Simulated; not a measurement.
# SrMn2As2: parallel and opposed starts

Aim: find out whether SrMn2As2 carries moments, and which collinear order costs least.

Main program and level: unnamed code; PBE; plane-wave spin-polarised DFT, collinear, default PAW files, self-consistent single point.

**Measured values to reproduce.**

“Antiferromagnetism in trigonal SrMn2As2 and CaMn2As2 single crystals” (2016, arxiv:1605.02052) quotes from earlier work for SrMn2As2, trigonal CaAl2Si2-type (companion study): moment (ordered moment per Mn, collinear AFM in ab plane) 3.6 μB [quoted from a companion neutron diffraction study].

Most raw output is cut from this account.

In doubt: couplings from runs with rigid moments are approximate, which bears on exchange couplings and what follows from them.

## Step 1: Starting point

Symmetry: P-3m1, No. 164, trigonal system. The conventional cell has a = 4.076 Å, b = 4.076 Å, c = 7.351 Å, α = 90.00°, β = 90.00°, γ = 120.00°. Sr has 6 As at 3.14 Å nearest. Mn has 4 As at 2.43 to 2.48 Å nearest. As has 4 Mn at 2.43 to 2.48 Å and 3 Sr at 3.14 Å nearest. Farther neighbours are not listed.

## Step 2: Run 1 (ferro ++)

A self-consistent run from these starting moments shows which magnetic state they lead to.

All moments start parallel, the simplest order.

Contents of input.yaml:

```yaml
crystal:
  lattice:
    - [4.0763099881, 0.0, 0.0]
    - [-2.0381549941, 3.5301880034, 0.0]
    - [0.0, 0.0, 7.351467]
  atoms:
    - { symbol: Sr, position: [0.0, 0.0, 0.0] }
    - { symbol: Mn, position: [0.66666667, 0.33333333, 0.387683], spin: 3.5 }
    - { symbol: Mn, position: [0.33333333, 0.66666667, 0.612317], spin: 3.5 }
    - { symbol: As, position: [0.66666667, 0.33333333, 0.717957] }
    - { symbol: As, position: [0.33333333, 0.66666667, 0.282043] }
magnetization:
  spin_polarized: true
kpoints:
  mp_grid: { grid: [12, 12, 6] }
hamiltonian:
  xc: pbe
scf:
  occupations: { method: fermi_dirac, width: 0.1 }
  lower_state_search: "off"
checkpoint:
  write: ground.run
  compress: false
  write_wavefunctions: false
  write_every: 100000
output:
  write_density: true
  write_potential: true
  elf: true
  volumetric_format: npy
```

Started as:

```bash
$ dft run input.yaml --threads 4 --pin off --max-ram 8192MiB --backend cpu --events-out ev --progress --plain --runs-dir out
```

The job ended after 20 s (4 threads of Arm Neoverse V2, shared host; peak memory 0.9 GiB; 76 s of CPU time).

Site moment by atom:

```csv
atom,site moment (μB)
Sr1,0.01
Mn2,2.76
Mn3,2.76
As4,-0.09
As5,-0.09
```

The run ends ferromagnetic, with moments up to 2.76 μB.

Spin density in the ac plane at fractional y = 0.333, with atoms of Mn and As within 0.2 Å of it.

Ten even steps from '_' (0.0 e/Å³) to '@' (5.0 e/Å³), each cell a mean:
```
____________________________
____________________________
____________________________
____________________________
____________________________
____________________________
____________________________
____________________________
____________________________
____________________________
____________________________
____________________________
________________......______
______________..==##++..____
______________..**@@##::____
________________::==--..____
__________________....______
____________________________
____________________________
____________________________
____________________________
____________________________
____________________________
____________________________
```
Columns run along a (4.1 Å), rows up along c (7.4 Å). Atoms in or near the plane, at fractional coordinates: Mn at (0.67, 0.39), As at (0.67, 0.72).

Valence density in the ac plane at fractional y = 0.333, with atoms of Mn and As within 0.2 Å of it. It is the smooth field of the valence electrons, not physical close to the nuclei.

Ten steps, logarithmic in the rise over the least value, from '_' (0 e/Å³) to '@' (29 e/Å³), each cell a mean:
```
____________________________
____________________________
________________........____
____________....::::::....__
__________....::==++++--....
__________..::==##%%%%++::..
..________..::==%%@@@@**::..
..________..::==##%%##++::..
__________....::==++==--....
____________....::::::......
____________..............__
____________....::::::....__
____________..::++**++--..__
____________::==##%%%%**::..
__________..::++%%@@%%**::..
............::==##%%##++::..
..............::==++==--....
............__............__
__......____________________
____________________________
____________________________
____________________________
____________________________
____..______________________
```
Columns run along a (4.1 Å), rows up along c (7.4 Å). Atoms in or near the plane, at fractional coordinates: Mn at (0.67, 0.39), As at (0.67, 0.72).

ELF in the ac plane at fractional y = 0.333, with atoms of Mn and As within 0.2 Å of it. It is the smooth field of the valence electrons, not physical close to the nuclei.

Ten even steps from '0' (0.04) to '9' (0.88), each cell a mean:
```
01220001343200
00110014676520
00000157888753
21002478777876
52124677656777
53225776322577
53224675121477
42113676322566
31012566555666
21001366666664
21011344444443
22112221111122
22222212454311
23443114898511
35554214899621
56665313787512
66666422344213
66666531111124
66666542111235
44444433222234
11111122222221
00000000111100
01110000010000
02321000111000
```
Columns run along a (4.1 Å), rows up along c (7.4 Å). Atoms in or near the plane, at fractional coordinates: Mn at (0.67, 0.39), As at (0.67, 0.72).

## Step 3: Run 2 (antiferro +−)

Opposed moments come next; the k mesh has the same density, so that energies compare.

input.yaml, the sections that differ from step 2:

```yaml
crystal:
  lattice:
    - [4.0763099881, 0.0, 0.0]
    - [-2.0381549941, 3.5301880034, 0.0]
    - [0.0, 0.0, 7.351467]
  atoms:
    - { symbol: Sr, position: [0.0, 0.0, 0.0] }
    - { symbol: Mn, position: [0.66666667, 0.33333333, 0.387683], spin: 3.5 }
    - { symbol: Mn, position: [0.33333333, 0.66666667, 0.612317], spin: -3.5 }
    - { symbol: As, position: [0.66666667, 0.33333333, 0.717957] }
    - { symbol: As, position: [0.33333333, 0.66666667, 0.282043] }
# magnetization, kpoints, hamiltonian, scf, checkpoint: as in step 2
# output: removed
```

The job ended after 24 s (4 threads; peak memory 0.91 GiB; 93 s of CPU time).

Site moment by atom:

```csv
atom,site moment (μB)
Sr1,0.00
Mn2,3.30
Mn3,-3.30
As4,0.02
As5,-0.02
```

The run ends antiferromagnetic, with moments up to 3.30 μB, 101 meV an atom below the first run in free energy.

## Step 4: Start 3: antiferro q=(0,0,1/2) +−−+

Wavevectors q are in fractions of the reciprocal vectors of the first cell as typed.

The cell is doubled to 10 atoms to hold this order.

input.yaml, the sections that differ from step 3:

```yaml
crystal:
  lattice:
    - [4.0763099881, 0.0, 0.0]
    - [-2.0381549941, 3.5301880034, 0.0]
    - [0.0, 0.0, 14.702934]
  atoms:
    - { symbol: Sr, position: [0.0, 0.0, 0.0] }
    - { symbol: Sr, position: [0.0, 0.0, 0.5] }
    - { symbol: Mn, position: [0.66666667, 0.33333333, 0.1938415], spin: 3.5 }
    - { symbol: Mn, position: [0.66666667, 0.33333333, 0.6938415], spin: -3.5 }
    - { symbol: Mn, position: [0.33333333, 0.66666667, 0.3061585], spin: -3.5 }
    - { symbol: Mn, position: [0.33333333, 0.66666667, 0.8061585], spin: 3.5 }
    - { symbol: As, position: [0.66666667, 0.33333333, 0.3589785] }
    - { symbol: As, position: [0.66666667, 0.33333333, 0.8589785] }
    - { symbol: As, position: [0.33333333, 0.66666667, 0.1410215] }
    - { symbol: As, position: [0.33333333, 0.66666667, 0.6410215] }
kpoints:
  mp_grid: { grid: [12, 12, 3] }
# magnetization, hamiltonian, scf, checkpoint: as in step 3
```

It took 13 s on 4 threads; peak memory 1.5 GiB.

Site moment by atom:

```csv
atom,site moment (μB)
Sr1,0.01
Sr2,-0.01
Mn3,3.31
Mn4,-3.31
Mn5,-3.31
Mn6,3.31
As7,0.02
As8,-0.02
As9,-0.02
As10,0.02
```

The run ends antiferromagnetic, with moments up to 3.31 μB, 96.8 meV an atom below the first run in free energy.

## Step 5: Start 4: antiferro q=(0,1/2,1/2) +−−+

The density is converged from the given moments; the state reached depends on that start.

The cell is doubled to 10 atoms to hold this order.

This run holds the same structure in another cell (b 4.076 → 8.153 Å, c 14.703 → 8.406 Å, α 90.0 → 61.0°, β 90.0 → 104.0°).

input.yaml, the sections that differ from step 4:

```yaml
crystal:
  lattice:
    - [4.0763099881, 0.0, 0.0]
    - [-4.0763099882, 7.0603760068, 0.0]
    - [-2.0381549941, 3.5301880034, 7.351467]
  atoms:
    - { symbol: Sr, position: [0.0, 0.0, 0.0] }
    - { symbol: Sr, position: [0.0, 0.5, 0.0] }
    - { symbol: Mn, position: [0.66666667, 0.972825165, 0.387683], spin: 3.5 }
    - { symbol: Mn, position: [0.66666667, 0.472825165, 0.387683], spin: -3.5 }
    - { symbol: Mn, position: [0.33333333, 0.027174835, 0.612317], spin: -3.5 }
    - { symbol: Mn, position: [0.33333333, 0.527174835, 0.612317], spin: 3.5 }
    - { symbol: As, position: [0.66666667, 0.807688165, 0.717957] }
    - { symbol: As, position: [0.66666667, 0.307688165, 0.717957] }
    - { symbol: As, position: [0.33333333, 0.192311835, 0.282043] }
    - { symbol: As, position: [0.33333333, 0.692311835, 0.282043] }
kpoints:
  mp_grid: { grid: [12, 12, 12] }
# magnetization, hamiltonian, scf, checkpoint: as in step 4
```

It took 2.4 min on 4 threads; peak memory 6.7 GiB.

The run ends antiferromagnetic, with moments up to 3.35 μB, 70.5 meV an atom below the first run in free energy.

## Step 6: Run 5 (antiferro q=(0,0,1/2) +−+−)

This order needs a doubled cell of 10 atoms.

input.yaml, the sections that differ from step 5:

```yaml
crystal:
  lattice:
    - [4.0763099881, 0.0, 0.0]
    - [-2.0381549941, 3.5301880034, 0.0]
    - [0.0, 0.0, 14.702934]
  atoms:
    - { symbol: Sr, position: [0.0, 0.0, 0.0] }
    - { symbol: Sr, position: [0.0, 0.0, 0.5] }
    - { symbol: Mn, position: [0.66666667, 0.33333333, 0.1938415], spin: 3.5 }
    - { symbol: Mn, position: [0.66666667, 0.33333333, 0.6938415], spin: -3.5 }
    - { symbol: Mn, position: [0.33333333, 0.66666667, 0.3061585], spin: 3.5 }
    - { symbol: Mn, position: [0.33333333, 0.66666667, 0.8061585], spin: -3.5 }
    - { symbol: As, position: [0.66666667, 0.33333333, 0.3589785] }
    - { symbol: As, position: [0.66666667, 0.33333333, 0.8589785] }
    - { symbol: As, position: [0.33333333, 0.66666667, 0.1410215] }
    - { symbol: As, position: [0.33333333, 0.66666667, 0.6410215] }
kpoints:
  mp_grid: { grid: [12, 12, 3] }
# magnetization, hamiltonian, scf, checkpoint: as in step 5
```

Wall time 15 s (4 threads); peak memory 1.5 GiB.

The run ends antiferromagnetic, with moments up to 2.79 μB, 9.26 meV an atom below the first run in free energy.

## Step 7: Order 6, typed as antiferro q=(0,1/2,1/2) +−+−

The cell is doubled to 10 atoms to hold this order.

input.yaml, the sections that differ from step 6:

```yaml
crystal:
  lattice:
    - [4.0763099881, 0.0, 0.0]
    - [-4.0763099882, 7.0603760068, 0.0]
    - [-2.0381549941, 3.5301880034, 7.351467]
  atoms:
    - { symbol: Sr, position: [0.0, 0.0, 0.0] }
    - { symbol: Sr, position: [0.0, 0.5, 0.0] }
    - { symbol: Mn, position: [0.66666667, 0.972825165, 0.387683], spin: 3.5 }
    - { symbol: Mn, position: [0.66666667, 0.472825165, 0.387683], spin: -3.5 }
    - { symbol: Mn, position: [0.33333333, 0.027174835, 0.612317], spin: 3.5 }
    - { symbol: Mn, position: [0.33333333, 0.527174835, 0.612317], spin: -3.5 }
    - { symbol: As, position: [0.66666667, 0.807688165, 0.717957] }
    - { symbol: As, position: [0.66666667, 0.307688165, 0.717957] }
    - { symbol: As, position: [0.33333333, 0.192311835, 0.282043] }
    - { symbol: As, position: [0.33333333, 0.692311835, 0.282043] }
kpoints:
  mp_grid: { grid: [12, 12, 12] }
# magnetization, hamiltonian, scf, checkpoint: as in step 6
```

It took 2.8 min on 4 threads; peak memory 6.8 GiB.

The run ends antiferromagnetic, with moments up to 3.18 μB, 33.9 meV an atom below the first run in free energy.

## Step 8: The states side by side

Lowest of the starts tried; no proof of the ground state. Ranking, by row:

```csv
typed order,final state,order kept,energy over the lowest (meV an atom),energy (meV a magnetic atom),largest moment (μB),net moment (μB a cell),atoms
antiferro +-,antiferromagnetic,yes,0,0,3.299,0,5
"antiferro q=(0,0,1/2) +--+",antiferromagnetic,yes,3.833,9.582,3.306,0,10
"antiferro q=(0,1/2,1/2) +--+",antiferromagnetic,yes,30.11,75.29,3.347,0,10
"antiferro q=(0,1/2,1/2) +-+-",antiferromagnetic,yes,66.69,166.7,3.176,0,10
"antiferro q=(0,0,1/2) +-+-",antiferromagnetic,yes,91.36,228.4,2.787,0,10
ferro ++,ferromagnetic,yes,100.6,251.6,2.756,5.837,5
```

## Step 9: Check by the couplings

Couplings from a run on the lowest state (rigid moments), the nearest shells, then any above a tenth of the largest J:

```csv
pair,distance (Å),mean J (meV),range within the shell (meV)
Mn–Mn,2.88,-42.9,0
Mn–Mn,4.08,-7.76,0
Mn–Mn,4.99,-1.71,0
Mn–Mn,6.17,-0.302,0
Mn–Mn,6.44,0.0696,0
Mn–Mn,7.06,-0.0740,0
Mn–Mn,7.35,-0.0735,0
Mn–Mn,7.39,-0.923,0
```

With E = −Σ J e·e over ordered pairs, summed pair by pair out to 11.74 Å, the orders cost (meV a magnetic atom):

```csv
typed order,self-consistent,from the couplings
antiferro +-,0.0,0.0
"antiferro q=(0,0,1/2) +--+",9.6,8.5
"antiferro q=(0,1/2,1/2) +--+",75.3,34.7
"antiferro q=(0,1/2,1/2) +-+-",166.7,111.3
"antiferro q=(0,0,1/2) +-+-",228.4,261.5
ferro ++,251.6,271.1
```

## Step 10: Outcome

```
lowest state found                : antiferromagnetic (typed antiferro +−)
largest site moment in that state : 3.30 μB
net moment a cell in that state   : 0 μB
next state                        : antiferromagnetic, 9.58 meV a magnetic atom higher
```

Of the runs that finished, the antiferromagnetic state from the start «antiferro +−» lies lowest, with moments up to 3.30 μB, 9.6 meV a magnetic atom below the next, another antiferromagnetic state. The couplings rank the orders as the self-consistent runs do; the largest miss is 55.4 meV, on an order at 167 meV.

Caveats: The k meshes of the cells are not all equivalent, which blurs small differences. Only free energies at a smearing of 0.1 eV are compared; with states at the Fermi level the differences shift at zero width. Only 6 distinct end states were reached, which is no proof of the ground state: further patterns and wavevectors are not in the ranking. Computed site moments are spin alone, inside a sphere; measured ones hold the orbital part as well. The cell is a computed entry of a database, at its computed volume; whether it is the phase that this substance takes at low temperature was not checked, so the results belong to this structure alone. The program's own search for lower states was off in the run that this rests on.

Computed beside measured:

| quantity | measured | PBE |
| --- | --- | --- |
| moment (Mn) (μB) | 3.6 | 3.30 (-8.4 %) |

Measured values from arxiv:1605.02052 (2016).

How well it matches: The moment is off by -8.4 %. No cell relaxation is part of this session.

[Logs and program files are shortened in this print: banners, set-up blocks, solver, clock and traceback lines can be left out without a mark of their own.]

[Logs are printed without paths, hosts, clocks, repeated set-up lines and the standing remarks that a program may print on its own settings, such as how far it seeks lower states.]

[Hosts, paths, dates, database ids (printed as entryN), source tags and the programs' standing remarks are cut or masked in the printed files.]

[Where a cell is said to come from a database of computed structures, the database is the Materials Project.]
